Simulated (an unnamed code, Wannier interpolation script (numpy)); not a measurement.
# In: Hall response under strain, part 2 of 2

Aim: follow the Hall conductivities of In as the cell is strained.

unnamed code; PBE, plane waves, spinors with spin–orbit coupling; Wannier interpolation.

So far, spin Hall conductivity: step 4 (interpolation on dense meshes) -124; step 7 (Berry-phase sums) -23.

## 8. The state with spin–orbit coupling, the unnamed code

Level of this step: PBE plane-wave DFT on spinors with spin-orbit coupling, PAW potentials (unnamed code).

The cell is changed (axial strain +0.080, counted from the unstrained cell), and the chain is run anew.

The cell differs from the one that the last finished run ended in (a 3.308 → 3.468 Å, b 3.308 → 3.468 Å, c 3.308 → 3.468 Å, α 122.5 → 126.4°, β 122.5 → 126.4°, γ 85.8 → 79.2°).

Input file input.yaml:

```yaml
crystal:
  lattice:
    - [-1.56410924, 1.56410924, 2.671596]
    - [1.56410924, -1.56410924, 2.671596]
    - [1.56410924, 1.56410924, -2.671596]
  atoms:
    - { symbol: In, position: [0.0, 0.0, 0.0] }
kpoints:
  mp_grid: { grid: [9, 9, 9] }
  band_path:
    path:
      - [0.0, 0.0, 0.0]
      - [0.0, 0.0, 0.5]
      - [0.25, 0.25, 0.25]
      - [0.0, 0.5, 0.0]
      - [0.0, 0.0, 0.0]
      - [0.5, 0.5, -0.5]
    npoints: 15
scf:
  occupations: { method: fermi_dirac, width: 0.05 }
  n_extra_bands: 7
  max_iter: 120
hamiltonian:
  xc: pbe
magnetization:
  noncollinear: true
  spin_orbit: true
output:
  write_bands: true
  eigenvalues: true
checkpoint:
  write: ck
```

The run is started by

```sh
$ dft run input.yaml --threads 2 --pin off --max-ram 5120MiB --backend cpu --events-out ev --progress --plain --runs-dir out
```

Numbers of over 12 decimals in the logs are rounded to 6 here.

Output:

```text
[...]
Crystal: 1 atoms, lattice volume = 26.144 Å³
Basis set: ecut = 420 eV, 501 PW (Γ)
Bands: 20, of which v1, the nominal top of the filled ones, is band 13 counted from 1 (12 counted from 0)
Symmetry: 16 space group operations + 16 with time reversal
[...]
k-points: 75 of 729
Projection manifold: j_resolved (fully-relativistic pseudo-atomic orbitals)
[...]
k-point 0: bands = [... 9 lower, -3.8429, 0.7116, 0.7116, 20.1308, 20.1308, 21.0842, 21.0842, 21.1610, ... 3 higher]
  k-point 1: bands = [... 9 lower, -3.8669, 1.1195, 1.1195, 18.6191, 18.6191, 19.3313, 19.3313, 19.6854, ... 3 higher]
  k-point 2: bands = [... 9 lower, -3.9037, 2.3605, 2.3605, 16.1599, 16.1599, 17.0275, 17.0275, 17.6133, ... 3 higher]
  k-point 74: bands = [... 9 lower, -3.7136, 6.2388, 6.2388, 7.2694, 7.2694, 14.1119, 14.1119, 16.4041, ... 3 higher]
[key lines of the parts left out:]
SCF converged after 8 iterations
Magnetization: |M| = 0.0000 μB,  M = (+0.0000, +0.0000, +0.0000) μB
Free energy (F): -5599.743296 eV
Fermi energy:    10.306325 eV
```

Run time: 4.7 s. Hardware: 2 threads of Arm Neoverse V2, shared host; peak memory 0.38 GiB; 9.1 s of CPU time.

Read from the output:

```
Fermi energy : 10.31 eV
```

The run, held to time reversal, converged; its Fermi energy lies at 10.31 eV on this program's zero.

## 9. Wannier functions

The Wannier step is made anew for this run.

Trial orbitals: In 5s and In 5p (8 spinor functions). The windows are counted from the Fermi energy of the run before: outer to 16.5 eV above it, frozen to 1.6 eV.

input.yaml, the sections that differ from step 8:

```yaml
kpoints:
  mp_grid: { grid: [9, 9, 9] }
checkpoint:
  read: ck
output:
  wannier:
    kmesh: [6, 6, 6]
    projections: [{ species: In, l: s, shell: 5 }, { species: In, l: p, shell: 5 }]
    seedname: w
    disentanglement: { window: [0.56, 26.85], frozen_window: [0.56, 11.93] }
# crystal, scf, hamiltonian, magnetization: as in step 8
```

Output:

```text
[...]
Crystal: 1 atoms, lattice volume = 26.144 Å³
Basis set: ecut = 420 eV, 501 PW (Γ)
Bands: 20, of which v1, the nominal top of the filled ones, is band 13 counted from 1 (12 counted from 0)
Symmetry: 16 space group operations + 16 with time reversal
[...]
k-points: 75 of 729
Projection manifold: j_resolved (fully-relativistic pseudo-atomic orbitals)
[...]
k-point 0: bands = [... 9 lower, -3.8430, 0.7116, 0.7116, 20.1308, 20.1308, 21.0841, 21.0841, 21.1609, ... 3 higher]
  k-point 1: bands = [... 9 lower, -3.8670, 1.1195, 1.1195, 18.6191, 18.6191, 19.3312, 19.3312, 19.6854, ... 3 higher]
  k-point 2: bands = [... 9 lower, -3.9038, 2.3605, 2.3605, 16.1598, 16.1598, 17.0275, 17.0275, 17.6132, ... 3 higher]
  k-point 74: bands = [... 9 lower, -3.7138, 6.2388, 6.2388, 7.2694, 7.2694, 14.1119, 14.1119, 16.4040, ... 3 higher]
[key lines of the parts left out:]
SCF converged after 3 iterations
Magnetization: |M| = 0.0000 μB,  M = (+0.0000, +0.0000, +0.0000) μB
Free energy (F): -5599.743296 eV
Fermi energy:    10.306306 eV
```

Run time: 9.6 s. Hardware: 2 threads; peak memory 0.46 GiB; 18 s of CPU time.

The run warns that some states missed the solver's threshold; the test on the path below shows whether that reached the model.

The run wrote the overlaps, projections and energies for the next step.

## 10. Berry-phase sums

The script again builds its own model from the overlaps and sums it.

Input file berry.in:

```
seed = w
model = projections
fermi_energy = 10.30633
temperature = 300
threads = 2
electrons = 3
meshes = 36 36 36  84 84 84  126 126 126
reduce_mesh = true
outer_window = 0.56 25.18
frozen_window = 0.56 11.56
subspace_iterations = 15
spread_steps = 150
start = atomic
broadening = 0.2
bands_file = bands.tsv
path = 0 0 0  0 -0 0.5  0.25 0.25 0.25  -0 0.5 0  0 0 0  0.5 0.5 -0.5
check_window = 1.25
```

The run is started by

```sh
$ python berry.py berry.in
```

Output:

```text
Wannier interpolation of Berry-phase quantities

 bands 30, functions 8, k-points 216 (6 6 6), neighbours 10
 states in the outer window: 10 to 18; frozen: 2 to 6
 subspace: Omega_I = 13.5251 A^2 after 15 iterations; least singular value of the projections 2.76e-01; spread descent 22 steps; share on the trial orbitals 0.9946
 total spread 20.5806 A^2
   n      centre (A)                     spread (A^2)
   1    0.0000    0.0000    0.0000     1.9616
   2    0.0000    0.0000    0.0000     1.9616
   3    0.0000    0.0000    0.0000     2.7909
   4    0.0000    0.0000    0.0000     2.7909
   5    0.0000    0.0000    0.0000     2.7689
   6    0.0000    0.0000    0.0000     2.7689
[...]
sums are averaged over 32 operations of the point group (16 with time reversal)
 Fermi level of the model for 3 electrons at 300 K: 10.2375 eV (-69 meV from the typed one)

 bands on the path within 1.25 eV of the Fermi level: miss against the run's own, r.m.s. 16.6 meV, largest 51 meV (186 levels)
 model ready after 3 s

 anomalous Hall conductivity at the Fermi level (S/cm)
   mesh            T = 0: yz          zx          xy    |  T: yz          zx          xy       seconds   points summed
   36   36   36          0.0         0.0         0.0  |         0.0         0.0         0.0       2.1     46656
   84   84   84          0.0         0.0         0.0  |         0.0         0.0         0.0       2.4     52704
  126  126  126          0.0         0.0         0.0  |         0.0         0.0         0.0       6.8    156816
 mesh 36 36 36: spin Hall z:xy x:yz y:zx      85.4    -113.3    -112.5; orbital     659.0    1816.1    1177.0; Nernst   0.000   0.000   0.000
 mesh 84 84 84: spin Hall z:xy x:yz y:zx      87.4    -115.4    -114.5; orbital     658.9    1815.3    1175.9; Nernst   0.000   0.000   0.000
 mesh 126 126 126: spin Hall z:xy x:yz y:zx      86.7    -115.6    -114.7; orbital     659.0    1815.8    1176.4; Nernst   0.000   0.000   0.000
 largest part removed by the averaging on the shifted mesh 36 36 36 (noise of model and mesh): ahc 0, shc 5, ohc 10

 at the Fermi level, T = 300 K: states below 3.000, density of states 0.434 /eV a cell
[...]
plasma energies xx yy zz (eV):   10.884   10.884   10.339
[...]
spin Hall conductivity ((hbar/e) S/cm); rows current, columns field
   x         0.0        0.0        0.0
             0.0        0.0     -115.6
             0.0      114.7        0.0
   y         0.0        0.0      115.6
             0.0        0.0        0.0
          -114.7        0.0        0.0
   z         0.0       86.7        0.0
           -86.7        0.0        0.0
             0.0        0.0        0.0
 orbital (atom-centred) Hall conductivity ((hbar/e) S/cm); rows current, columns field
   x         0.0        0.0        0.0
             0.0        0.0     1815.8
             0.0    -1176.4        0.0
   y         0.0        0.0    -1815.8
             0.0        0.0        0.0
          1176.4        0.0        0.0
   z         0.0      659.0        0.0
          -659.0        0.0        0.0
             0.0        0.0        0.0
[...]
done after 14 s
```

Wall time 14 s (2 threads); peak memory 0.2 GiB; 27 s of CPU time.

Counting electrons on the dense mesh moves the Fermi energy by -69 meV from the typed one; the mesh and smearing of the self-consistent run and the miss of the model all enter. All sums of the script use the moved value.

The model follows the run's bands within 1.25 eV of the Fermi energy to 17 meV r.m.s. and 51 meV at worst, inside the 50 and 400 meV that were set as limits.

On the meshes from coarse to fine the spin Hall component z:xy at 300 K reads 85, 87 and 87 (hbar/e) S/cm. The last step changes it by under 1 %, so at the Fermi energy the sum has settled for this model.

## 11. Trends

```tsv
run	spin Hall conductivity ((hbar/e) S/cm)	miss along the path near the Fermi energy, r.m.s. (eV)	core-minutes
unstrained	-124	0.0238	0.91
volume strain -0.060	-23	0.0228	0.98
axial strain +0.080	87	0.0166	0.95
```

The runs together, line y:zx. Spin Hall conductivity, y:zx against shift of the Fermi energy, zero at the neutral filling; values in (hbar/e) S/cm:

```tsv
shift of the Fermi energy (eV)	unstrained	volume strain -0.060	axial strain +0.080
-1.50	-7.6	106	-14.8
-1.35	-21.8	13.8	-51.1
-1.20	-31.5	-53.7	-176
-1.05	-56.7	-83.3	-233
-0.95	-92.7	-129	-232
-0.80	-189	-212	-210
-0.65	-265	-240	-198
-0.50	-270	-241	-184
-0.35	-281	-256	-171
-0.20	-291	-236	-155
-0.05	-255	-186	-128
0.00	-239	-164	-115
0.05	-219	-141	-99.6
0.20	-151	-97.9	-54.1
0.35	-113	-77.9	-23
0.50	-92.4	-68.5	-10
0.65	-80.6	-64.4	-3.4
0.80	-73.3	-63.2	1.3
0.95	-68.4	-63.6	3.2
1.05	-66.1	-64.5	3.2
1.20	-63.6	-66.1	1.5
1.35	-61.7	-68.2	-2.2
1.50	-60.5	-70.4	-8.4
```

The three components z:xy, x:yz and y:zx, in (ħ/e) S/cm:

```tsv
run	z:xy	x:yz	y:zx
unstrained	-124	-244	-239
volume strain -0.060	-23	-166	-164
axial strain +0.080	87	-116	-115
```

## 12. Results

```json
{
  "spin Hall conductivity z:xy, unstrained": "-124 (hbar/e) S/cm",
  "spin Hall conductivity z:xy, volume strain -0.060": "-23 (hbar/e) S/cm",
  "spin Hall conductivity z:xy, axial strain +0.080": "87 (hbar/e) S/cm"
}
```

What this shows: The component that moves most, z:xy, spans -124 to 87 (ħ/e) S/cm over the 3 runs whose values stand. Axial strain changes the main axis by the stated share at fixed volume. Only the intrinsic part is computed; wherever there are carriers, scattering adds side-jump and skew parts of either sign.

[Logs and program files are shortened in this print: banners, set-up blocks, solver, clock and traceback lines can be left out without a mark of their own.]

[Logs are printed without paths, hosts, clocks, repeated set-up lines and the standing remarks that a program may print on its own settings, such as how far it seeks lower states.]

[Hosts, paths, dates, database ids (printed as entryN), source tags and the programs' standing remarks are cut or masked in the printed files.]

[Where a cell is said to come from a database of computed structures, the database is the Materials Project.]

[Lattice constants of own cells that a recipe calls measured were typed without a cited source.]
